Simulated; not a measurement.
# Magnetic state of TlFe2S2 from several starts

Wanted: the moments of TlFe2S2 and the energy of each order that was tried.

Program: an electronic-structure code. Level of theory: LDA with U = 4.5 eV on Fe d; plane-wave spin-polarised DFT, collinear, default PAW files, self-consistent single point. Results are calculated unless marked as measured.

Most raw output is cut from this account.

In doubt: warnings of the run leave room for a lower electronic state (steps 2, 3, 8), so energies may not be the lowest and differences between runs may mislead; couplings from runs with rigid moments are approximate, which bears on exchange couplings and what follows from them.

## (1) Set-up

Symmetry: I4/mmm, No. 139, tetragonal system. Conventional cell: a = 3.626 Å, b = 3.626 Å, c = 14.529 Å, α = 90.00°, β = 90.00°, γ = 90.00°. Tl has 8 S at 3.34 Å and 4 Tl at 3.63 Å nearest. Nearest to Fe lie 4 S at 2.35 Å and 4 Fe at 2.56 Å. S has 4 Fe at 2.35 Å nearest. Farther neighbours and most contacts between anions are not listed.

## (2) Run 1 (ferro ++)

The first start has every moment pointing the same way.

The input, input.yaml:

```yaml
crystal:
  lattice:
    - [-1.813012, 1.813012, 7.264464]
    - [1.813012, -1.813012, 7.264464]
    - [1.813012, 1.813012, -7.264464]
  atoms:
    - { symbol: Tl, position: [0.0, 0.0, 0.0] }
    - { symbol: Fe, position: [0.75, 0.25, 0.5], spin: 4.0 }
    - { symbol: Fe, position: [0.25, 0.75, 0.5], spin: 4.0 }
    - { symbol: S, position: [0.647283, 0.647283, 0.0] }
    - { symbol: S, position: [0.352717, 0.352717, 0.0] }
magnetization:
  spin_polarized: true
kpoints:
  mp_grid: { grid: [10, 10, 10] }
hamiltonian:
  xc: lda
  hubbard:
    sites: [{ species: Fe, l: d, u_eff: 4.5 }]
    projectors: ortho-atomic
scf:
  occupations: { method: fermi_dirac, width: 0.1 }
checkpoint:
  write: ground.run
  compress: false
  write_wavefunctions: false
  write_every: 100000
```

Launch:

```sh
dft run input.yaml --threads 4 --pin off --max-ram 8192MiB --backend cpu --events-out ev --progress --plain --runs-dir out
```

Elapsed: 2.4 min, on 4 threads of Arm Neoverse V2, shared host; peak memory 4.8 GiB; 9.5 min of CPU time.

Site moment by atom:

```tsv
atom	site moment (μB)
Tl1	0.04
Fe2	2.96
Fe3	2.96
S4	0.09
S5	0.09
```

The run ends ferromagnetic, with moments up to 2.96 μB.

## (3) Run 2 (antiferro +−)

Now an order with opposed moments, at the same cutoff and smearing.

The shells start from the occupation matrices of the lowest run so far, in the hope that the orders share one orbital state.

The input, input.yaml:

```yaml
crystal:
  lattice:
    - [-1.813012, 1.813012, 7.264464]
    - [1.813012, -1.813012, 7.264464]
    - [1.813012, 1.813012, -7.264464]
  atoms:
    - { symbol: Tl, position: [0.0, 0.0, 0.0] }
    - { symbol: Fe, position: [0.75, 0.25, 0.5], spin: 4.0 }
    - { symbol: Fe, position: [0.25, 0.75, 0.5], spin: -4.0 }
    - { symbol: S, position: [0.647283, 0.647283, 0.0] }
    - { symbol: S, position: [0.352717, 0.352717, 0.0] }
magnetization:
  spin_polarized: true
kpoints:
  mp_grid: { grid: [10, 10, 10] }
hamiltonian:
  xc: lda
  hubbard:
    occupation_matrices:
      a1_more:
        matrix:
          - [0.982, 0.0, 0.0, 0.0, 0.0]
          - [0.0, 0.9762, 0.0, 0.0, 0.0]
          - [0.0, 0.0, 0.9762, 0.0, 0.0]
          - [0.0, 0.0, 0.0, 0.9872, 0.0]
          - [0.0, 0.0, 0.0, 0.0, 0.9817]
      a1_less:
        matrix:
          - [0.8623, 0.0, 0.0, 0.0, 0.0]
          - [0.0, 0.1448, 0.0, 0.0, 0.0]
          - [0.0, 0.0, 0.1448, 0.0, 0.0]
          - [0.0, 0.0, 0.0, 0.0911, 0.0]
          - [0.0, 0.0, 0.0, 0.0, 0.5952]
      a2_more:
        matrix:
          - [0.982, 0.0, 0.0, 0.0, 0.0]
          - [0.0, 0.9762, 0.0, 0.0, 0.0]
          - [0.0, 0.0, 0.9762, 0.0, 0.0]
          - [0.0, 0.0, 0.0, 0.9872, 0.0]
          - [0.0, 0.0, 0.0, 0.0, 0.9817]
      a2_less:
        matrix:
          - [0.8623, 0.0, 0.0, 0.0, 0.0]
          - [0.0, 0.1448, 0.0, 0.0, 0.0]
          - [0.0, 0.0, 0.1448, 0.0, 0.0]
          - [0.0, 0.0, 0.0, 0.0911, 0.0]
          - [0.0, 0.0, 0.0, 0.0, 0.5952]
    sites:
      - { site: 1, l: d, u_eff: 4.5, starting_ns: [{ spin: up, occupation_matrix: a1_more }, { spin: down, occupation_matrix: a1_less }] }
      - { site: 2, l: d, u_eff: 4.5, starting_ns: [{ spin: up, occupation_matrix: a2_less }, { spin: down, occupation_matrix: a2_more }] }
    projectors: ortho-atomic
scf:
  occupations: { method: fermi_dirac, width: 0.1 }
  lower_state_search: "off"
checkpoint:
  write: ground.run
  compress: false
  write_wavefunctions: false
  write_every: 100000
```

The job ended after 32 s (4 threads; peak memory 0.86 GiB; 2.1 min of CPU time).

Site moment by atom:

```tsv
atom	site moment (μB)
Tl1	0.00
Fe2	2.75
Fe3	-2.75
S4	0.00
S5	0.00
```

The run ends antiferromagnetic, with moments up to 2.75 μB, 52.4 meV an atom above the first run in free energy.

## (4) Start 3: antiferro q=(0,0,1/2) +−+−

Wavevectors q are in fractions of the reciprocal vectors of the first cell as typed.

To compare like with like, the orbital state of the lowest run so far is carried over.

This order needs a doubled cell of 10 atoms.

Changes to input.yaml since step 3:

```diff
@@ -4,9 +4,14 @@
     - [1.813012, -1.813012, 7.264464]
-    - [1.813012, 1.813012, -7.264464]
+    - [3.626024, 3.626024, -14.528928]
   atoms:
     - { symbol: Tl, position: [0.0, 0.0, 0.0] }
-    - { symbol: Fe, position: [0.75, 0.25, 0.5], spin: 4.0 }
-    - { symbol: Fe, position: [0.25, 0.75, 0.5], spin: -4.0 }
+    - { symbol: Tl, position: [0.0, 0.0, 0.5] }
+    - { symbol: Fe, position: [0.75, 0.25, 0.25], spin: 4.0 }
+    - { symbol: Fe, position: [0.75, 0.25, 0.75], spin: -4.0 }
+    - { symbol: Fe, position: [0.25, 0.75, 0.25], spin: 4.0 }
+    - { symbol: Fe, position: [0.25, 0.75, 0.75], spin: -4.0 }
     - { symbol: S, position: [0.647283, 0.647283, 0.0] }
+    - { symbol: S, position: [0.647283, 0.647283, 0.5] }
     - { symbol: S, position: [0.352717, 0.352717, 0.0] }
+    - { symbol: S, position: [0.352717, 0.352717, 0.5] }
 magnetization:
@@ -14,3 +19,3 @@
 kpoints:
-  mp_grid: { grid: [10, 10, 10] }
+  mp_grid: { grid: [10, 10, 5] }
 hamiltonian:
@@ -48,4 +53,6 @@
     sites:
-      - { site: 1, l: d, u_eff: 4.5, starting_ns: [{ spin: up, occupation_matrix: a1_more }, { spin: down, occupation_matrix: a1_less }] }
-      - { site: 2, l: d, u_eff: 4.5, starting_ns: [{ spin: up, occupation_matrix: a2_less }, { spin: down, occupation_matrix: a2_more }] }
+      - { site: 2, l: d, u_eff: 4.5, starting_ns: [{ spin: up, occupation_matrix: a1_more }, { spin: down, occupation_matrix: a1_less }] }
+      - { site: 3, l: d, u_eff: 4.5, starting_ns: [{ spin: up, occupation_matrix: a1_less }, { spin: down, occupation_matrix: a1_more }] }
+      - { site: 4, l: d, u_eff: 4.5, starting_ns: [{ spin: up, occupation_matrix: a2_more }, { spin: down, occupation_matrix: a2_less }] }
+      - { site: 5, l: d, u_eff: 4.5, starting_ns: [{ spin: up, occupation_matrix: a2_less }, { spin: down, occupation_matrix: a2_more }] }
     projectors: ortho-atomic
```

The job ended after 31 s (4 threads; peak memory 2.1 GiB; 2 min of CPU time).

Site moment by atom:

```tsv
atom	site moment (μB)
Tl1	0.00
Tl2	0.00
Fe3	2.84
Fe4	-2.84
Fe5	2.84
Fe6	-2.84
S7	0.00
S8	0.00
S9	0.00
S10	0.00
```

The run ends antiferromagnetic, with moments up to 2.84 μB, 2.97 meV an atom above the first run in free energy.

## (5) Run 4 (antiferro q=(0,1/2,0) +−+−)

The density is converged from the given moments; the state reached depends on that start.

To compare like with like, the orbital state of the lowest run so far is carried over.

The cell is doubled to 10 atoms to hold this order.

This run holds the same structure in another cell (b 7.704 → 15.407 Å, c 15.407 → 7.704 Å).

input.yaml, the sections that differ from step 4:

```yaml
crystal:
  lattice:
    - [-1.813012, 1.813012, 7.264464]
    - [3.626024, -3.626024, 14.528928]
    - [1.813012, 1.813012, -7.264464]
  atoms:
    - { symbol: Tl, position: [0.0, 0.0, 0.0] }
    - { symbol: Tl, position: [0.0, 0.5, 0.0] }
    - { symbol: Fe, position: [0.75, 0.125, 0.5], spin: 4.0 }
    - { symbol: Fe, position: [0.75, 0.625, 0.5], spin: -4.0 }
    - { symbol: Fe, position: [0.25, 0.375, 0.5], spin: 4.0 }
    - { symbol: Fe, position: [0.25, 0.875, 0.5], spin: -4.0 }
    - { symbol: S, position: [0.647283, 0.3236415, 0.0] }
    - { symbol: S, position: [0.647283, 0.8236415, 0.0] }
    - { symbol: S, position: [0.352717, 0.1763585, 0.0] }
    - { symbol: S, position: [0.352717, 0.6763585, 0.0] }
kpoints:
  mp_grid: { grid: [10, 5, 10] }
# magnetization, hamiltonian, scf, checkpoint: as in step 4
```

Wall time 57 s (4 threads); peak memory 2.9 GiB.

The run ends antiferromagnetic, with moments up to 2.87 μB, 13.0 meV an atom below the first run in free energy.

## (6) Order 5, typed as ferro ++

The same order again, its shells started from the orbital state of the lowest run.

The input, input.yaml:

```yaml
crystal:
  lattice:
    - [-1.813012, 1.813012, 7.264464]
    - [1.813012, -1.813012, 7.264464]
    - [1.813012, 1.813012, -7.264464]
  atoms:
    - { symbol: Tl, position: [0.0, 0.0, 0.0] }
    - { symbol: Fe, position: [0.75, 0.25, 0.5], spin: 4.0 }
    - { symbol: Fe, position: [0.25, 0.75, 0.5], spin: 4.0 }
    - { symbol: S, position: [0.647283, 0.647283, 0.0] }
    - { symbol: S, position: [0.352717, 0.352717, 0.0] }
magnetization:
  spin_polarized: true
kpoints:
  mp_grid: { grid: [10, 10, 10] }
hamiltonian:
  xc: lda
  hubbard:
    occupation_matrices:
      a1_more:
        matrix:
          - [0.9704, 0.0064, 0.0, 0.0005, 0.0]
          - [0.0064, 0.9718, 0.0, -0.004, 0.0]
          - [0.0, 0.0, 0.9768, 0.0, 0.0036]
          - [0.0005, -0.004, 0.0, 0.9834, 0.0]
          - [0.0, 0.0, 0.0036, 0.0, 0.9727]
      a1_less:
        matrix:
          - [0.8957, 0.0062, 0.0, 0.0387, 0.0]
          - [0.0062, 0.1579, 0.0, -0.025, 0.0]
          - [0.0, 0.0, 0.1789, 0.0, 0.1315]
          - [0.0387, -0.025, 0.0, 0.1115, 0.0]
          - [0.0, 0.0, 0.1315, 0.0, 0.5455]
      a2_more:
        matrix:
          - [0.9704, 0.0064, 0.0, 0.0005, 0.0]
          - [0.0064, 0.9718, 0.0, -0.004, 0.0]
          - [0.0, 0.0, 0.9768, 0.0, 0.0036]
          - [0.0005, -0.004, 0.0, 0.9834, 0.0]
          - [0.0, 0.0, 0.0036, 0.0, 0.9727]
      a2_less:
        matrix:
          - [0.8957, 0.0062, 0.0, 0.0387, 0.0]
          - [0.0062, 0.1579, 0.0, -0.025, 0.0]
          - [0.0, 0.0, 0.1789, 0.0, 0.1315]
          - [0.0387, -0.025, 0.0, 0.1115, 0.0]
          - [0.0, 0.0, 0.1315, 0.0, 0.5455]
    sites:
      - { site: 1, l: d, u_eff: 4.5, starting_ns: [{ spin: up, occupation_matrix: a1_more }, { spin: down, occupation_matrix: a1_less }] }
      - { site: 2, l: d, u_eff: 4.5, starting_ns: [{ spin: up, occupation_matrix: a2_more }, { spin: down, occupation_matrix: a2_less }] }
    projectors: ortho-atomic
scf:
  occupations: { method: fermi_dirac, width: 0.1 }
  lower_state_search: "off"
checkpoint:
  write: ground.run
  compress: false
  write_wavefunctions: false
  write_every: 100000
```

It took 49 s on 4 threads; peak memory 1.7 GiB.

The run ends ferromagnetic, with moments up to 2.96 μB.

It ends on the same state as the earlier run of this order.

## (7) Start 6: antiferro q=(0,0,1/2) +−+−

The same order again, its shells started from the orbital state of the lowest run.

Changes to input.yaml since step 6:

```diff
@@ -4,9 +4,14 @@
     - [1.813012, -1.813012, 7.264464]
-    - [1.813012, 1.813012, -7.264464]
+    - [3.626024, 3.626024, -14.528928]
   atoms:
     - { symbol: Tl, position: [0.0, 0.0, 0.0] }
-    - { symbol: Fe, position: [0.75, 0.25, 0.5], spin: 4.0 }
-    - { symbol: Fe, position: [0.25, 0.75, 0.5], spin: 4.0 }
+    - { symbol: Tl, position: [0.0, 0.0, 0.5] }
+    - { symbol: Fe, position: [0.75, 0.25, 0.25], spin: 4.0 }
+    - { symbol: Fe, position: [0.75, 0.25, 0.75], spin: -4.0 }
+    - { symbol: Fe, position: [0.25, 0.75, 0.25], spin: 4.0 }
+    - { symbol: Fe, position: [0.25, 0.75, 0.75], spin: -4.0 }
     - { symbol: S, position: [0.647283, 0.647283, 0.0] }
+    - { symbol: S, position: [0.647283, 0.647283, 0.5] }
     - { symbol: S, position: [0.352717, 0.352717, 0.0] }
+    - { symbol: S, position: [0.352717, 0.352717, 0.5] }
 magnetization:
@@ -14,3 +19,3 @@
 kpoints:
-  mp_grid: { grid: [10, 10, 10] }
+  mp_grid: { grid: [10, 10, 5] }
 hamiltonian:
@@ -48,4 +53,6 @@
     sites:
-      - { site: 1, l: d, u_eff: 4.5, starting_ns: [{ spin: up, occupation_matrix: a1_more }, { spin: down, occupation_matrix: a1_less }] }
-      - { site: 2, l: d, u_eff: 4.5, starting_ns: [{ spin: up, occupation_matrix: a2_more }, { spin: down, occupation_matrix: a2_less }] }
+      - { site: 2, l: d, u_eff: 4.5, starting_ns: [{ spin: up, occupation_matrix: a1_more }, { spin: down, occupation_matrix: a1_less }] }
+      - { site: 3, l: d, u_eff: 4.5, starting_ns: [{ spin: up, occupation_matrix: a1_less }, { spin: down, occupation_matrix: a1_more }] }
+      - { site: 4, l: d, u_eff: 4.5, starting_ns: [{ spin: up, occupation_matrix: a2_more }, { spin: down, occupation_matrix: a2_less }] }
+      - { site: 5, l: d, u_eff: 4.5, starting_ns: [{ spin: up, occupation_matrix: a2_less }, { spin: down, occupation_matrix: a2_more }] }
     projectors: ortho-atomic
```

The job ended after 4.1 min (4 threads; peak memory 4.8 GiB).

Residual by cycle:

cycle, log10 residual and a bar from the least value:
```
        1        0.9 ##############################
        5       -1.5 #####################
       10       -2.5 #################
       14       -4.8 ########
       19       -4.9 #######
       23       -4.9 #######
       28       -5.0 #######
       32       -4.8 ########
       37       -4.7 ########
       41       -5.3 ######
       46       -5.6 #####
       50       -6.8
```

The run was cut off at its time limit.

After 50 cycles the residual stands at 1.6e-7.

The program's message: “Error: SIGTERM received: cancelled by the caller after 50 completed SCF iterations”

## (8) Run 7 (antiferro +−)

The same order again, its shells started from the orbital state of the lowest run.

The input, input.yaml:

```yaml
crystal:
  lattice:
    - [-1.813012, 1.813012, 7.264464]
    - [1.813012, -1.813012, 7.264464]
    - [1.813012, 1.813012, -7.264464]
  atoms:
    - { symbol: Tl, position: [0.0, 0.0, 0.0] }
    - { symbol: Fe, position: [0.75, 0.25, 0.5], spin: 4.0 }
    - { symbol: Fe, position: [0.25, 0.75, 0.5], spin: -4.0 }
    - { symbol: S, position: [0.647283, 0.647283, 0.0] }
    - { symbol: S, position: [0.352717, 0.352717, 0.0] }
magnetization:
  spin_polarized: true
kpoints:
  mp_grid: { grid: [10, 10, 10] }
hamiltonian:
  xc: lda
  hubbard:
    occupation_matrices:
      a1_more:
        matrix:
          - [0.9704, 0.0064, 0.0, 0.0005, 0.0]
          - [0.0064, 0.9718, 0.0, -0.004, 0.0]
          - [0.0, 0.0, 0.9768, 0.0, 0.0036]
          - [0.0005, -0.004, 0.0, 0.9834, 0.0]
          - [0.0, 0.0, 0.0036, 0.0, 0.9727]
      a1_less:
        matrix:
          - [0.8957, 0.0062, 0.0, 0.0387, 0.0]
          - [0.0062, 0.1579, 0.0, -0.025, 0.0]
          - [0.0, 0.0, 0.1789, 0.0, 0.1315]
          - [0.0387, -0.025, 0.0, 0.1115, 0.0]
          - [0.0, 0.0, 0.1315, 0.0, 0.5455]
      a2_more:
        matrix:
          - [0.9704, 0.0064, 0.0, 0.0005, 0.0]
          - [0.0064, 0.9718, 0.0, -0.004, 0.0]
          - [0.0, 0.0, 0.9768, 0.0, 0.0036]
          - [0.0005, -0.004, 0.0, 0.9834, 0.0]
          - [0.0, 0.0, 0.0036, 0.0, 0.9727]
      a2_less:
        matrix:
          - [0.8957, 0.0062, 0.0, 0.0387, 0.0]
          - [0.0062, 0.1579, 0.0, -0.025, 0.0]
          - [0.0, 0.0, 0.1789, 0.0, 0.1315]
          - [0.0387, -0.025, 0.0, 0.1115, 0.0]
          - [0.0, 0.0, 0.1315, 0.0, 0.5455]
    sites:
      - { site: 1, l: d, u_eff: 4.5, starting_ns: [{ spin: up, occupation_matrix: a1_more }, { spin: down, occupation_matrix: a1_less }] }
      - { site: 2, l: d, u_eff: 4.5, starting_ns: [{ spin: up, occupation_matrix: a2_less }, { spin: down, occupation_matrix: a2_more }] }
    projectors: ortho-atomic
scf:
  occupations: { method: fermi_dirac, width: 0.1 }
  lower_state_search: "off"
checkpoint:
  write: ground.run
  compress: false
  write_wavefunctions: false
  write_every: 100000
```

Run time: 1.9 min. Hardware: 4 threads; peak memory 1.8 GiB.

The run ends antiferromagnetic, with moments up to 2.75 μB, 52.4 meV an atom above the first run in free energy.

It ends on the same state as the earlier run of this order.

## (9) Ranking

Lowest of the starts tried; no proof of the ground state. Ranking, by row:

```tsv
typed order	final state	order kept	energy over the lowest (meV an atom)	energy (meV a magnetic atom)	largest moment (μB)	net moment (μB a cell)	atoms
antiferro q=(0,1/2,0) +-+-	antiferromagnetic	yes	0	0	2.87	0	10
ferro ++	ferromagnetic	yes	13.01	32.53	2.959	6.681	5
antiferro q=(0,0,1/2) +-+-	antiferromagnetic	yes	15.99	39.96	2.838	0	10
antiferro +-	antiferromagnetic	yes	65.37	163.4	2.745	0	5
```

## (10) Against a Heisenberg model

Couplings from a run on the lowest state (rigid moments), the nearest shells, then any above a tenth of the largest J:

```tsv
pair	distance (Å)	mean J (meV)	range within the shell (meV)
Fe–Fe	2.56	11.2	39
Fe–Fe	3.63	-3.19	0.12
Fe–Fe	5.13	-0.201	0
Fe–Fe	5.73	0.662	1.6
Fe–Fe	7.25	0.413	1.1
Fe–Fe	7.26	-0.115	0.095
Fe–Fe	7.69	0.230	0.39
Fe–Fe	7.70	-0.152	0.072
```

With E = −Σ J e·e over ordered pairs, summed pair by pair out to 10.26 Å, the orders cost (meV a magnetic atom):

```tsv
typed order	self-consistent	from the couplings
antiferro q=(0,1/2,0) +-+-	0.0	0.0
ferro ++	32.5	41.8
antiferro q=(0,0,1/2) +-+-	40.0	65.3
antiferro +-	163.4	141.9
```

## (11) Outcome

| Item | Value |
| --- | --- |
| lowest state found | antiferromagnetic (typed antiferro q=(0,1/2,0) +−+−) |
| largest site moment in that state | 2.87 μB |
| net moment a cell in that state | 0 μB |
| next state | ferromagnetic, 32.5 meV a magnetic atom higher |

In words: Of the runs that finished, the antiferromagnetic state from the start «antiferro q=(0,1/2,0) +−+−» lies lowest, with moments up to 2.87 μB, 33 meV a magnetic atom below the next, a ferromagnetic state. The couplings rank the orders as the self-consistent runs do; the largest miss is 25.3 meV, on an order at 40.0 meV. These are free energies at a smearing of 0.1 eV; extrapolated to zero width the step to the next state is 38.0 meV a magnetic atom.

What this leaves open: Only free energies at a smearing of 0.1 eV are compared; with states at the Fermi level the differences shift at zero width. Only 4 distinct collinear end states were compared; further patterns, canted and longer-period orders are not in the ranking. The cell is a computed entry of a database, at its computed volume; whether it is the phase that this substance takes at low temperature was not checked, so the results belong to this structure alone. The program's own search for lower states was off in the run that this rests on.

[Logs and program files are shortened in this print: banners, set-up blocks, solver, clock and traceback lines can be left out without a mark of their own.]

[Logs are printed without paths, hosts, clocks, repeated set-up lines and the standing remarks that a program may print on its own settings, such as how far it seeks lower states.]

[Hosts, paths, dates, database ids (printed as entryN), source tags and the programs' standing remarks are cut or masked in the printed files.]

[Where a cell is said to come from a database of computed structures, the database is the Materials Project.]
